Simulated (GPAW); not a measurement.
The S K edge of atom 2 in CaS (Oldhamite, Fm-3m), with 6 Ca at 2.84 Å (octahedral, site symmetry m-3m), was computed in 2 ways: full core hole (charged cell) and no core hole. Program and functional: GPAW, PBE, Gaussian full width 0.9 eV up to 4 eV, rising linearly to 3.5 eV at 25 eV; cells of 2 and 8 atoms (the run without a hole in the smaller).

Each run is counted from its own lowest empty level or Fermi level and scaled to a mean of 1 over its first 20 eV.

```csv
E (eV),run 1,run 2
-2.0,0.00,0.00
-1.5,0.00,0.00
-1.0,0.00,0.00
-0.5,0.00,0.00
0.0,0.02,0.02
0.5,0.15,0.11
1.0,0.35,0.22
1.5,0.40,0.39
2.0,0.69,0.58
2.5,1.36,0.63
3.0,2.36,1.00
3.5,1.83,1.46
4.0,1.25,1.75
4.5,1.74,1.24
5.0,1.57,1.15
5.5,0.94,1.37
6.0,0.89,1.35
6.5,1.41,1.65
7.0,2.02,1.99
7.5,2.13,2.19
8.0,1.62,2.15
8.5,1.00,1.77
9.0,0.59,1.21
9.5,0.38,0.76
10.0,0.32,0.59
10.5,0.43,0.61
11.0,0.64,0.68
11.5,0.79,0.73
12.0,0.79,0.74
12.5,0.73,0.71
13.0,0.71,0.70
13.5,0.73,0.71
14.0,0.78,0.73
14.5,0.88,0.78
15.0,1.02,0.90
15.5,1.15,1.06
16.0,1.23,1.19
16.5,1.20,1.22
17.0,1.08,1.14
17.5,0.94,0.99
18.0,0.83,0.84
18.5,0.80,0.74
19.0,0.82,0.71
19.5,0.87,0.73
20.0,0.91,0.77
20.5,0.93,0.82
21.0,0.93,0.84
21.5,0.91,0.82
22.0,0.89,0.79
22.5,0.92,0.76
23.0,1.00,0.76
23.5,1.14,0.81
24.0,1.32,0.93
24.5,1.51,1.10
25.0,1.66,1.31
25.5,1.74,1.51
26.0,1.72,1.68
26.5,1.62,1.77
27.0,1.45,1.76
27.5,1.26,1.67
28.0,1.08,1.51
```

The database entry behind the starting cell differs from later determinations by our own check (0.1 to 0.3 % short, probably kX units), so it need not match the best structure at ambient conditions.

Question: Which run is which?

Run 1: full core hole (charged cell) (area from −2 to 6 eV 6.5, main maxima 3.1 eV (2.43), 4.7 eV (1.80), 7.3 eV (2.18) and 16.1 eV (1.23)). Run 2: no core hole (area from −2 to 6 eV 5.3, main maxima 4.0 eV (1.75), 7.7 eV (2.21), 16.4 eV (1.23) and 21.0 eV (0.84)). With each curve scaled to its own mean, the area from −2 to 6 eV with the hole is 6.5 against 5.3, and the centre of weight from −1 to 20 eV moves by -0.2 eV: the hole pulls the absorber's empty states down.

Measured cost of the runs behind these results (GPAW, PBE, CaS, cutoff 430 eV), all on 4 MPI ranks of Intel Xeon Platinum 8488C (Sapphire Rapids), shared host:

| run | atoms | k-mesh | spectrum's k-mesh | empty bands | core hole | wall time |
| --- | --- | --- | --- | --- | --- | --- |
| SCF | 2 | 8×8×8 | – | – | – | 5.3 s |
| core-level spectrum | 2 | 8×8×8 | 7×7×7 | 31 | – | 11 s |
| core-level spectrum | 8 | 3×3×3 | 4×4×4 | 112 | FCH | 23 s |

[Banner, clock and machine lines of the logs are left out without a mark of their own.]

[Logs are printed without paths, hosts, clocks, repeated set-up lines and the standing remarks that a program may print on its own settings, such as how far it seeks lower states.]

[Hosts, paths, dates, database ids (printed as entryN), source tags and the programs' standing remarks are cut or masked in the printed files.]

[Lists of maxima count a maximum above −3 eV only where it reaches 4 % of the highest in the window and stands out from its surroundings by 2 % of it (1.5 % where it reaches 55 %); shoulders and weaker maxima are passed over, and of the rest the first, up to two pre-edge ones and the few strongest are named.]
